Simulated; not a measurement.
# Bands by layer and vacuum level of trilayer T-ZrS2, part 2 of 3

Aim: the bands that angle-resolved photoemission would see on trilayer T-ZrS2, and the vacuum level.

DFT, LDA, plane-wave PAW, default files, scalar-relativistic.

So far, gap on the k-mesh (eV): step 2 (the crystal that the slab is cut from) 0.675.

### Step 4. Layer-resolved bands, DOS and potential

The main run: bands along the zone's path, each state's share in the top and middle regions, the DOS and the planar potential.

File input.yaml:

```yaml
crystal:
  lattice:
    - [3.5567890712, -3.0e-10, 0.0]
    - [-1.7783945353, 3.0802696917, 0.0]
    - [0.0, 0.0, 29.61564]
  atoms:
    - { symbol: S, position: [0.3333333333, 0.6666666667, 0.7319085573] }
    - { symbol: Zr, position: [0.0, 0.0, 0.682787764] }
    - { symbol: S, position: [0.6666666667, 0.3333333333, 0.6334956312] }
    - { symbol: S, position: [0.3333333333, 0.6666666667, 0.549201626] }
    - { symbol: Zr, position: [0.0, 0.0, 0.5] }
    - { symbol: S, position: [0.6666666667, 0.3333333333, 0.450798374] }
    - { symbol: S, position: [0.3333333333, 0.6666666667, 0.3665043688] }
    - { symbol: Zr, position: [0.0, 0.0, 0.317212236] }
    - { symbol: S, position: [0.6666666667, 0.3333333333, 0.2680914427] }
kpoints:
  mp_grid: { grid: [12, 12, 1] }
scf:
  occupations: { method: fermi_dirac, width: 0.02 }
  n_extra_bands: 11
hamiltonian:
  xc: lda
  pseudopotentials: { kind: paw }
output:
  forces: true
  write_potential: true
  volumetric_format: []
  efg: { contact_densities: true }
  dos:
    projected: true
    de: 0.05
    e_range: [-30, 12]
    method: { smearing: { sigma: 0.12, scheme: gaussian } }
  eigenstates:
    kpoints:
      - [0.33333333, 0.33333333, 0.0]
      - [0.31666667, 0.31666667, 0.0]
      - [0.3, 0.3, 0.0]
      - [0.28333333, 0.28333333, 0.0]
      - [0.26666667, 0.26666667, 0.0]
      - [0.25, 0.25, 0.0]
      # [... 40 more points ...]
      - [0.36666667, 0.26666667, 0.0]
      - [0.35, 0.3, 0.0]
    e_range: [-8.0, 6.0]
    unfold:
      supercell_matrix: [[1, 0, 0], [0, 1, 0], [0, 0, 1]]
      layers:
        axis: 3
        edges: [0.133028, 0.341859, 0.426232, 0.573768, 0.658141, 0.866971]
```

Command:

```
$ dft run input.yaml --threads 4 --pin off --max-ram 12288MiB --backend cpu --events-out ev --progress --plain --runs-dir out
```

Numbers of over 12 decimals in the logs are rounded to 6 here.

What it wrote:

```text
[...]
Crystal: 9 atoms, lattice volume = 324.465 Å³
Basis set: ecut = 420 eV, 6273 PW (Γ)
Bands: 47, of which v1, the nominal top of the filled ones, is band 36 counted from 1 (35 counted from 0)
Symmetry: 12 space group operations
[...]
k-points: 19 of 144
[...]
SCF iter   1: F=—  HF=-17463.611744 eV  |F-HF|=—  |Δ(HF+E_count)|=         —  Δρ=4.87e-3  dr2=1.21e-1  ethr=1.77e-3  ⟨swp⟩=7.4  Hψ=3959  notcnv=0  defer=1
[...]
SCF iter   8: F=-17463.596165 eV  HF=-17463.596165 eV  |F-HF|=1.56e-8  |Δ(HF+E_count)|=   4.44e-7  Δρ=3.43e-6  dr2=5.71e-8  ethr=1.39e-10  ⟨swp⟩=17.1  Hψ=7635  notcnv=0
SCF 1 converged in 8 iterations: F = -17463.596165 eV  dr2 = 5.71e-8
[...]
NSCF: frozen V_eff on 48 k-points
[...]
SCF converged after 8 iterations
Free energy (F): -17463.596165 eV
[...]
Internal energy: -17463.596165 eV  (E = F + TS)
E sigma→0 (E₀):  -17463.596165 eV
Fermi energy:    2.315200 eV
[...]
--- Forces (eV/Å), atoms counted from 1 ---
  atom   1  S     -0.00000000     0.00000000     0.11726029
  atom   2  Zr    -0.00000000    -0.00000000     0.10242941
  atom   3  S      0.00000000    -0.00000000     0.02415931
  atom   4  S     -0.00000000     0.00000000     0.00224903
  atom   5  Zr    -0.00000000     0.00000000     0.00000000
  atom   6  S      0.00000000    -0.00000000    -0.00224903
  atom   7  S     -0.00000000     0.00000000    -0.02415931
  atom   8  Zr     0.00000000     0.00000000    -0.10242941
  atom   9  S      0.00000000    -0.00000000    -0.11726029
  max |Σ_I F_I| component: 1.79e-17 eV/Å
[...]
atom   1  S  V_zz =    -0.101827   η = 0.0000   by run symmetry: allowed
            electrostatic potential = -1629.101244 V   contact ρ = 19604.715790 e/Å³
  atom   2  Zr V_zz =    -2.342962   η = 0.0000   by run symmetry: allowed
            electrostatic potential = -5915.733099 V   contact ρ = 488377.415963 e/Å³
  atom   3  S  V_zz =    +0.643451   η = 0.0000   by run symmetry: allowed
            electrostatic potential = -1628.985910 V   contact ρ = 19605.136860 e/Å³
  atom   4  S  V_zz =    +0.650238   η = 0.0000   by run symmetry: allowed
            electrostatic potential = -1628.979135 V   contact ρ = 19605.142980 e/Å³
  atom   5  Zr V_zz =    -2.376821   η = 0.0000   by run symmetry: allowed
            electrostatic potential = -5915.748922 V   contact ρ = 488377.016635 e/Å³
  atom   6  S  V_zz =    +0.650238   η = 0.0000   by run symmetry: allowed
            electrostatic potential = -1628.979135 V   contact ρ = 19605.142980 e/Å³
  atom   7  S  V_zz =    +0.643451   η = 0.0000   by run symmetry: allowed
            electrostatic potential = -1628.985910 V   contact ρ = 19605.136860 e/Å³
  atom   8  Zr V_zz =    -2.342962   η = 0.0000   by run symmetry: allowed
            electrostatic potential = -5915.733099 V   contact ρ = 488377.415963 e/Å³
  atom   9  S  V_zz =    -0.101827   η = 0.0000   by run symmetry: allowed
            electrostatic potential = -1629.101244 V   contact ρ = 19604.715790 e/Å³
--- Band table (eV; the first three rows and the last of 19) ---
  k-point 0: bands = [... 32 lower, 1.8486, 1.9567, 1.9567, 1.9674, 3.4146, 3.4146, 3.4577, 3.4577, ... 7 higher]
  k-point 1: bands = [... 32 lower, 1.4629, 1.6113, 1.7394, 1.9938, 3.4689, 3.5267, 3.5664, 3.6943, ... 7 higher]
  k-point 2: bands = [... 32 lower, 1.2087, 1.3544, 1.3977, 1.8565, 3.3724, 3.4210, 3.4320, 4.2564, ... 7 higher]
  k-point 18: bands = [... 32 lower, 0.0487, 0.0487, 0.1378, 0.5127, 4.2725, 4.3460, 4.4053, 4.7955, ... 7 higher]
```

Elapsed: 13 s, on 4 threads of Intel Xeon Platinum 8488C (Sapphire Rapids), shared host; peak memory 1.1 GiB; 48 s of CPU time.

This step gave:

```
free energy                                                         : -17463.5962 eV
Fermi energy                                                        : 2.315 eV
gap on the k-mesh                                                   : 0.6283 eV
share of occupied states in no projected shell                      : 0.0062 of the occupied states in the window
ionisation potential, upper face                                    : 6.324 eV
upper vacuum level less the lowest empty level (Kohn–Sham affinity) : 5.696 eV
ionisation potential, lower face                                    : 6.324 eV
```

A(k,E), total over k along the path and E. Zero: valence-band maximum.

Ten even steps from '0' (0.0 eV⁻¹) to '9' (9.3 eV⁻¹), each cell a mean:
```
000011112100000111000012100000
014444320000000000124677775210
763100133210000124675321124787
544333111333333355310000000025
234555677632224520000000000342
000012222479997542100000023100
000000000001110012444333430000
000000000001110000000122100000
000000011238984221100000000000
000002443674247654322233210000
112443135531113534565544543211
665323544211111231122222355456
887887542101110124444555557888
124554466778987767766677655521
443335654432223434442223332244
976554322111111122343222223479
123322232211111222234310113431
000000000111111100000244431000
000000000000000000000000000000
000000000000000000000000000000
000000000000000000000000000000
000000000000000000000000000000
```
Columns: k along the path (Å⁻¹) from 0 to 2.79; rows upwards: E (eV) from -7.38 to 4.42.

A(k,E), top over k along the path and E. Zero: valence-band maximum.

Values in eV⁻¹, 12 rows by 16 columns, each cell a mean:
```
0.15 0.64 0.86 0.63 0.30 0.14 0.05 0.09 0.25 0.21 0.34 0.85 1.15 0.98 0.38 0.14
1.48 0.84 0.39 0.44 0.68 0.45 0.23 0.32 0.64 1.25 1.23 0.81 0.55 0.72 1.29 1.51
0.73 0.90 1.13 1.29 1.36 1.47 1.14 1.31 1.04 0.26 0.08 0.05 0.05 0.09 0.58 0.72
0.04 0.05 0.07 0.10 0.13 0.28 0.87 0.58 0.52 0.65 0.64 0.60 0.58 0.60 0.17 0.04
0.03 0.04 0.05 0.11 0.26 0.53 1.08 0.82 0.35 0.22 0.14 0.12 0.14 0.07 0.04 0.03
0.14 0.33 0.56 0.60 0.93 1.06 0.43 0.73 1.05 0.96 0.94 0.88 0.84 0.60 0.30 0.14
1.59 1.26 1.13 1.07 0.66 0.25 0.30 0.27 0.47 0.46 0.52 0.66 0.65 0.95 1.31 1.59
0.64 0.95 0.95 1.16 1.06 1.22 1.27 1.26 1.11 1.29 1.31 1.21 1.30 1.17 0.94 0.66
1.19 1.02 0.95 0.76 0.77 0.56 0.46 0.49 0.69 0.74 0.72 0.47 0.32 0.42 0.80 1.17
0.06 0.07 0.06 0.07 0.13 0.20 0.25 0.22 0.16 0.11 0.14 0.41 0.49 0.47 0.26 0.06
0.02 0.02 0.02 0.02 0.02 0.02 0.02 0.02 0.02 0.02 0.02 0.02 0.03 0.03 0.02 0.02
0.01 0.01 0.01 0.01 0.01 0.01 0.01 0.01 0.01 0.01 0.01 0.01 0.01 0.01 0.01 0.01
```
Columns: k along the path (Å⁻¹) from 0 to 2.79; rows upwards: E (eV) from -7.38 to 4.42.

A(k,E), middle over k along the path and E. Zero: valence-band maximum.

Values in eV⁻¹, 12 rows by 16 columns, each cell a mean:
```
0.17 0.69 0.92 0.66 0.41 0.25 0.11 0.18 0.23 0.24 0.47 0.96 1.30 1.11 0.43 0.16
1.68 0.93 0.58 0.55 0.82 0.64 0.48 0.54 0.79 1.45 1.37 0.91 0.60 0.79 1.44 1.72
0.91 1.14 1.26 1.55 1.70 1.78 1.25 1.52 1.28 0.34 0.10 0.07 0.06 0.13 0.71 0.88
0.05 0.07 0.10 0.14 0.17 0.40 1.13 0.78 0.69 0.84 0.83 0.79 0.75 0.78 0.24 0.05
0.04 0.05 0.06 0.15 0.43 0.87 1.82 1.32 0.59 0.40 0.23 0.18 0.20 0.10 0.05 0.04
0.32 0.55 0.81 0.85 1.25 1.49 0.52 1.04 1.42 1.31 1.20 1.19 1.17 0.83 0.51 0.32
1.96 1.48 1.43 1.52 1.04 0.42 0.40 0.39 0.77 0.81 1.06 1.16 1.12 1.53 1.62 1.97
0.73 1.36 1.33 1.56 1.73 1.75 1.81 1.78 1.71 1.79 1.37 1.34 1.41 1.27 1.35 0.77
2.09 1.64 1.51 1.12 0.58 0.43 0.41 0.41 0.48 0.77 1.13 0.74 0.63 0.71 1.10 2.04
0.14 0.21 0.17 0.17 0.35 0.43 0.42 0.42 0.42 0.31 0.41 0.79 0.87 0.87 0.67 0.16
0.03 0.03 0.03 0.03 0.03 0.03 0.04 0.03 0.03 0.03 0.03 0.04 0.06 0.05 0.04 0.03
0.01 0.01 0.01 0.01 0.01 0.01 0.01 0.01 0.01 0.01 0.01 0.02 0.02 0.02 0.02 0.01
```
Columns: k along the path (Å⁻¹) from 0 to 2.79; rows upwards: E (eV) from -7.38 to 4.42.

Peaks of A(k,E) at the labelled points: for each region the eleven nearest the zero at most, each over 6 % of that point's highest, and the highest may be left out; weight and spread sum the levels within three half widths or 0.3 eV, so near peaks share levels. Peaks of the spectral function, the first 40 of 94 rows:

| point | weight on | E (eV) | A (1/eV) | weight near the peak | rms spread of levels (eV) |
| --- | --- | --- | --- | --- | --- |
| K | total | -4 | 14.6 | 5 | 0.041 |
| K | total | -3.66 | 11.11 | 4 | 0.13 |
| K | total | -3.28 | 4.323 | 1 | 0 |
| K | total | -2.26 | 10.95 | 5 | 0.096 |
| K | total | -2.12 | 11.11 | 8 | 0.167 |
| K | total | -1.94 | 10.86 | 5 | 0.1 |
| K | total | -1.48 | 4.042 | 1 | 0 |
| K | total | 2.36 | 8.155 | 3 | 0.054 |
| K | total | 2.8 | 8.232 | 4 | 0.111 |
| K | total | 3.02 | 8.701 | 6 | 0.184 |
| K | total | 3.24 | 7.854 | 4 | 0.115 |
| K | top | -3.98 | 1.272 | 0.33 | 0.04 |
| K | top | -3.66 | 3.888 | 1.244 | 0.068 |
| K | top | -3.28 | 1.024 | 0.223 | 0 |
| K | top | -2.26 | 2.72 | 1.31 | 0.095 |
| K | top | -2.12 | 2.831 | 1.849 | 0.163 |
| K | top | -1.5 | 0.546 | 0.111 | 0 |
| K | top | 2.36 | 2.336 | 0.812 | 0.047 |
| K | top | 2.82 | 1.894 | 1.153 | 0.105 |
| K | top | 3.02 | 2.914 | 1.614 | 0.164 |
| K | top | 3.24 | 1.969 | 1.215 | 0.112 |
| K | middle | -4 | 6.299 | 2.295 | 0.042 |
| K | middle | -3.28 | 1.367 | 0.361 | 0 |
| K | middle | -2.28 | 3.218 | 1.257 | 0.084 |
| K | middle | -1.96 | 3.263 | 1.112 | 0.071 |
| K | middle | -1.48 | 1.686 | 0.462 | 0 |
| K | middle | 2.3 | 2.418 | 0.988 | 0.066 |
| K | middle | 2.38 | 2.374 | 0.988 | 0.066 |
| K | middle | 2.8 | 3.334 | 1.066 | 0.072 |
| K | middle | 3.24 | 2.766 | 0.922 | 0.079 |
| Γ | total | -4.42 | 3.423 | 1 | 0 |
| Γ | total | -3.66 | 3.604 | 1 | 0 |
| Γ | total | -2.9 | 17.01 | 6 | 0.038 |
| Γ | total | -2 | 3.557 | 1 | 0 |
| Γ | total | -1.02 | 3.603 | 1 | 0 |
| Γ | total | -0.3 | 9.37 | 7 | 0.119 |
| Γ | total | -0.06 | 13.6 | 7 | 0.119 |
| Γ | total | 1.46 | 17.82 | 6 | 0.03 |
| Γ | total | 2.2 | 4.303 | 2 | 0.115 |
| Γ | total | 2.44 | 4.916 | 3 | 0.158 |

The DOS has structure finer than the step of the table below, so its rows give means over 1 eV, whole bins alone (the curve runs from -28.9 to 4.15 eV). Peaks (eV: height): total -26.8: 55.4, -11.5: 13.8, -2.8: 16.0, 3.7: 10.2; S 3p -4.4: 6.25, -3.7: 7.36, -2.8: 10.2, -1.4: 8.66; S 3s -11.5: 11.9; Zr 4d -2.8: 5.22, 1.7: 4.95, 3.4: 7.88, 3.7: 8.50; Zr 5s -12.5: 0.672, -4.4: 0.397, -3.7: 0.340, 3.7: 0.419.

* holds the states left over by the projection beside any projected weight of its own. Table of DOS by E, zero at the valence-band maximum; means over each step; values in states/eV/cell:

| E (eV) | total | S 3p | S 3s | Zr 4d | Zr 5s | Zr 5p* | Zr 4p |
| --- | --- | --- | --- | --- | --- | --- | --- |
| -28 | 0 | 0 | 0 | 0 | 0 | 0 | 0 |
| -27 | 17.7 | 0.292 | 0.108 | 0.0307 | 0.0319 | 0 | 17.2 |
| -26 | 0.302 | 0.00335 | 2.7e-4 | 2.5e-4 | 1.5e-4 | 0 | 0.298 |
| -25 | 0 | 0 | 0 | 0 | 0 | 0 | 0 |
| -24 | 0 | 0 | 0 | 0 | 0 | 0 | 0 |
| -23 | 0 | 0 | 0 | 0 | 0 | 0 | 0 |
| -22 | 0 | 0 | 0 | 0 | 0 | 0 | 0 |
| -21 | 0 | 0 | 0 | 0 | 0 | 0 | 0 |
| -20 | 0 | 0 | 0 | 0 | 0 | 0 | 0 |
| -19 | 0 | 0 | 0 | 0 | 0 | 0 | 0 |
| -18 | 0 | 0 | 0 | 0 | 0 | 0 | 0 |
| -17 | 0 | 0 | 0 | 0 | 0 | 0 | 0 |
| -16 | 0 | 0 | 0 | 0 | 0 | 0 | 0 |
| -15 | 0 | 0 | 0 | 0 | 0 | 0 | 0 |
| -14 | 6.0e-5 | 0 | 3.5e-5 | 0 | 2.5e-5 | 0 | 0 |
| -13 | 0.971 | 0.0149 | 0.622 | 0.0101 | 0.316 | 0.00806 | 0 |
| -12 | 7.94 | 0.109 | 6.24 | 0.952 | 0.539 | 0.104 | 0 |
| -11 | 3.09 | 0.0355 | 2.72 | 0.214 | 0.0546 | 0.0666 | 0 |
| -10 | 0 | 0 | 0 | 0 | 0 | 0 | 0 |
| -9 | 0 | 0 | 0 | 0 | 0 | 0 | 0 |
| -8 | 0 | 0 | 0 | 0 | 0 | 0 | 0 |
| -7 | 0 | 0 | 0 | 0 | 0 | 0 | 0 |
| -6 | 0 | 0 | 0 | 0 | 0 | 0 | 0 |
| -5 | 1.99 | 1.31 | 0.0292 | 0.489 | 0.150 | 0.0183 | 0 |
| -4 | 7.45 | 5.26 | 0.141 | 1.65 | 0.281 | 0.119 | 0 |
| -3 | 9.97 | 6.59 | 0.220 | 2.81 | 0.183 | 0.160 | 0 |
| -2 | 8.54 | 6.42 | 0.262 | 1.59 | 0.0759 | 0.201 | 0 |
| -1 | 7.11 | 6.10 | 0.0867 | 0.739 | 0.0217 | 0.165 | 0 |
| 0 | 0.950 | 0.857 | 0.00822 | 0.0663 | 8.1e-4 | 0.0176 | 0 |
| 1 | 3.09 | 0.704 | 0.0585 | 2.16 | 0.0490 | 0.119 | 0 |
| 2 | 4.95 | 1.08 | 0.0272 | 3.62 | 0.0302 | 0.194 | 0 |
| 3 | 6.48 | 1.29 | 0.0355 | 4.89 | 0.0524 | 0.215 | 0 |

Sums over each group's atoms; a table of it gives point samples, which can step over narrow peaks. DOS of the group against E, zero at the valence-band maximum; 7 of 15 lines; values in states/eV:

| E (eV) | other layers: S 3p | other layers: S 3s | layer 1: S 3p | layer 3: S 3p | middle: Zr 4d | layer 2: Zr 4d | other layers: Zr 4d |
| --- | --- | --- | --- | --- | --- | --- | --- |
| -14 | 0 | 0 | 0 | 0 | 0 | 0 | 0 |
| -12 | 0.0831 | 4.69 | 0.0111 | 0.0279 | 0.464 | 0.390 | 0.390 |
| -10 | 0 | 0 | 0 | 0 | 0 | 0 | 0 |
| -8 | 0 | 0 | 0 | 0 | 0 | 0 | 0 |
| -6 | 0 | 0 | 0 | 0 | 0 | 0 | 0 |
| -4 | 3.33 | 0.0554 | 0.390 | 0.788 | 0.505 | 0.312 | 0.312 |
| -2 | 3.92 | 0.193 | 0.943 | 0.940 | 0.576 | 0.513 | 0.513 |
| 0 | 0.622 | 0.00614 | 0.119 | 0.102 | 0.00401 | 0.0181 | 0.0181 |
| 2 | 0.508 | 0.00744 | 0.133 | 0.119 | 0.931 | 0.902 | 0.902 |

Simulated valence spectra by photon energy, shown to 13 eV, since a deeper line would dwarf them at some energies; the 100 % can be that line's tail at the edge; this run's widths, added to any smearing of the DOS itself: Gaussian 0.1 eV, Lorentzian 0.05 eV. The intensity by binding energy, zero at the valence-band maximum; values in % of the maximum within 13 eV:

| binding energy (eV) | 21.2 eV | 100 eV | 400 eV | 1486.7 eV | 9251.7 eV |
| --- | --- | --- | --- | --- | --- |
| -1 | 0.182 | 0.240 | 0.189 | 0.0809 | 0.0237 |
| 0 | 4.17 | 6.79 | 4.69 | 1.74 | 0.340 |
| 1 | 32.7 | 48.4 | 34.5 | 13.2 | 2.53 |
| 2 | 44.5 | 50.6 | 43.1 | 18.6 | 5.08 |
| 3 | 57.1 | 51.4 | 50.0 | 22.1 | 5.59 |
| 4 | 33.0 | 35.0 | 31.3 | 13.3 | 3.60 |
| 5 | 8.70 | 7.63 | 7.81 | 3.54 | 1.24 |
| 6 | 0.241 | 0.264 | 0.246 | 0.123 | 0.0537 |
| 7 | 0.111 | 0.147 | 0.139 | 0.0826 | 0.0496 |
| 8 | 0.0669 | 0.121 | 0.118 | 0.0852 | 0.0651 |
| 9 | 0.0451 | 0.144 | 0.144 | 0.123 | 0.110 |
| 10 | 0.0327 | 0.288 | 0.292 | 0.279 | 0.270 |
| 11 | - | 4.50 | 4.36 | 4.45 | 4.53 |
| 12 | - | 57.4 | 62.8 | 62.3 | 62.2 |

Maxima picked by a test of local sharpness, so broad peaks and shoulders can be missing; peaks within 0.45 eV of a curve's cut are left out. Valence peaks, by row:

| photon energy (eV) | binding energy (eV) | height (% of the maximum within 13 eV) | main shell | its share (%) |
| --- | --- | --- | --- | --- |
| 21.2 | 4.329 | 48.25 | Zr 4d | 51.73 |
| 21.2 | 3.629 | 57.7 | Zr 4d | 51.19 |
| 21.2 | 2.729 | 100 | Zr 4d | 60.39 |
| 21.2 | 1.329 | 47.59 | S 3p | 70.28 |
| 21.2 | 0.8786 | 32.51 | S 3p | 74.87 |
| 100 | 26.78 | 95.25 | Zr 4p | 91.66 |
| 100 | 11.53 | 100 | S 3s | 97.65 |
| 100 | 4.329 | 45.14 | S 3p | 93.93 |
| 100 | 3.629 | 63.58 | S 3p | 93.35 |
| 100 | 3.129 | 49.39 | S 3p | 92.6 |
| 100 | 2.679 | 83.95 | S 3p | 93.55 |
| 100 | 1.379 | 69.54 | S 3p | 97.2 |
| 100 | 0.8786 | 48.93 | S 3p | 97.97 |
| 400 | 26.78 | 531.3 | Zr 4p | 98.85 |
| 400 | 11.83 | 79.28 | S 3s | 84.49 |
| 400 | 11.53 | 100 | S 3s | 89.37 |
| 400 | 4.329 | 43.84 | S 3p | 64.08 |
| 400 | 3.629 | 53.17 | S 3p | 63.48 |
| 400 | 2.729 | 84.33 | S 3p | 56.52 |
| 400 | 1.379 | 49.7 | S 3p | 81.57 |
| 400 | 0.8786 | 34.65 | S 3p | 84.81 |
| 1487 | 26.78 | 840.6 | Zr 4p | 99.57 |
| 1487 | 11.83 | 77.64 | S 3s | 90.95 |
| 1487 | 11.53 | 100 | S 3s | 94.06 |
| 1487 | 4.329 | 19.03 | S 3p | 51.08 |
| 1487 | 3.629 | 22.82 | S 3p | 48.94 |
| 1487 | 2.729 | 36.62 | Zr 4d | 48.95 |
| 1487 | 1.379 | 19.23 | S 3p | 70.94 |
| 9252 | 26.78 | 686.4 | Zr 4p | 99.62 |
| 9252 | 11.83 | 76.63 | S 3s | 95.66 |
| 9252 | 11.48 | 100 | S 3s | 97.83 |
| 9252 | 4.329 | 5.247 | Zr 5s | 34.2 |
| 9252 | 3.629 | 6.518 | S 3s | 36.56 |
| 9252 | 3.129 | 5.832 | S 3s | 40.24 |
| 9252 | 2.679 | 7.588 | S 3s | 31.75 |
| 9252 | 1.379 | 4.049 | S 3p | 47.82 |

From the valence-band maximum. The planar mean, electrostatic potential by z:

| z (Å) | planar mean, electrostatic potential (eV) |
| --- | --- |
| 0 | 6.32 |
| 1 | 6.32 |
| 2 | 6.32 |
| 3 | 6.32 |
| 4 | 6.32 |
| 5 | 6.32 |
| 6 | 6.24 |
| 7 | 4.12 |
| 8 | -5.54 |
| 9 | -10.8 |
| 10 | -7.77 |
| 11 | -4.74 |
| 12 | 4.58 |
| 13 | -3.24 |
| 14 | -6.23 |
| 15 | -13.2 |
| 16 | -6.11 |
| 17 | 1.86 |
| 18 | 2.15 |
| 19 | -6.03 |
| 20 | -13.0 |
| 21 | -6.27 |
| 22 | -3.36 |
| 23 | 5.68 |
| 24 | 6.30 |
| 25 | 6.32 |
| 26 | 6.32 |
| 27 | 6.32 |
| 28 | 6.32 |
| 29 | 6.32 |

The intensity has structure finer than the step of the table below, so its rows give means over 2 eV, whole bins alone (the curve runs from -28.9 to 1.45 eV). Peaks (eV: height): S K-beta -2.6: 99.9; S K-beta, E along x -2.7: 102; S K-beta, E along y -2.7: 102; S K-beta, E along z -2.3: 103; S L2,3 -11.7: 99.9.

Shapes are the site's partial DOS without matrix elements, which overweights lines from ligand s bands. Intensity against emission energy less the core level's binding energy, zero at the valence-band maximum; means over each step; values in % of the unpolarised maximum:

| emission energy less the core level's binding energy (eV) | S K-beta | S K-beta, E along x | S K-beta, E along y | S K-beta, E along z | S L2,3 | Zr L-beta2 |
| --- | --- | --- | --- | --- | --- | --- |
| -26 | 1.35 | 1.42 | 1.42 | 1.21 | 0.465 | 0.694 |
| -24 | 0.152 | 0.155 | 0.155 | 0.146 | 0.00969 | 0.434 |
| -22 | 0.125 | 0.125 | 0.125 | 0.124 | 0.0117 | 0.498 |
| -20 | 0.142 | 0.141 | 0.141 | 0.142 | 0.0177 | 0.659 |
| -18 | 0.177 | 0.176 | 0.176 | 0.178 | 0.0310 | 0.967 |
| -16 | 0.238 | 0.235 | 0.235 | 0.243 | 0.0717 | 1.71 |
| -14 | 0.412 | 0.390 | 0.390 | 0.455 | 1.70 | 5.11 |
| -12 | 1.36 | 1.09 | 1.09 | 1.88 | 58.9 | 20.1 |
| -10 | 0.921 | 0.865 | 0.865 | 1.03 | 4.36 | 8.98 |
| -8 | 1.63 | 1.65 | 1.65 | 1.60 | 0.0948 | 6.36 |
| -6 | 8.69 | 8.70 | 8.70 | 8.65 | 0.104 | 19.3 |
| -4 | 63.7 | 66.7 | 66.7 | 57.6 | 1.80 | 72.1 |
| -2 | 91.5 | 91.4 | 91.4 | 91.6 | 2.92 | 78.5 |
| 0 | 30.5 | 27.7 | 27.7 | 36.2 | 0.322 | 22.8 |

Window up to 4.1 eV. Shell moments, by row:

| element | shell | occupied states an atom | centre of occupied part (eV) | rms width of occupied part (eV) | centre up to the window's top (eV) | rms width up to the window's top (eV) |
| --- | --- | --- | --- | --- | --- | --- |
| S | 3s | 1.738 | -11.28 | 2.879 | -11.11 | 3.214 |
| S | 3p | 4.497 | -2.816 | 2.887 | -2.226 | 3.193 |
| Zr | 5s | 0.5515 | -8.831 | 4.998 | -7.227 | 6.164 |
| Zr | 4p | 5.843 | -26.79 | 0.1288 | -26.79 | 0.1288 |
| Zr | 5p* | 0.2861 | -4.319 | 3.91 | -1.572 | 4.492 |
| Zr | 4d | 2.847 | -4.197 | 3.486 | -0.0257 | 4.022 |

(Part 2 of 3 ends here.)

[Logs are printed without paths, hosts, clocks, repeated set-up lines and the standing remarks that a program may print on its own settings, such as how far it seeks lower states.]

[Hosts, paths, dates, database ids (printed as entryN), source tags and the programs' standing remarks are cut or masked in the printed files.]

[Maps of the electrostatic potential energy from the program leave out the sawtooth potential of an applied field or a dipole correction, so their vacuum need not be flat; work functions include it.]
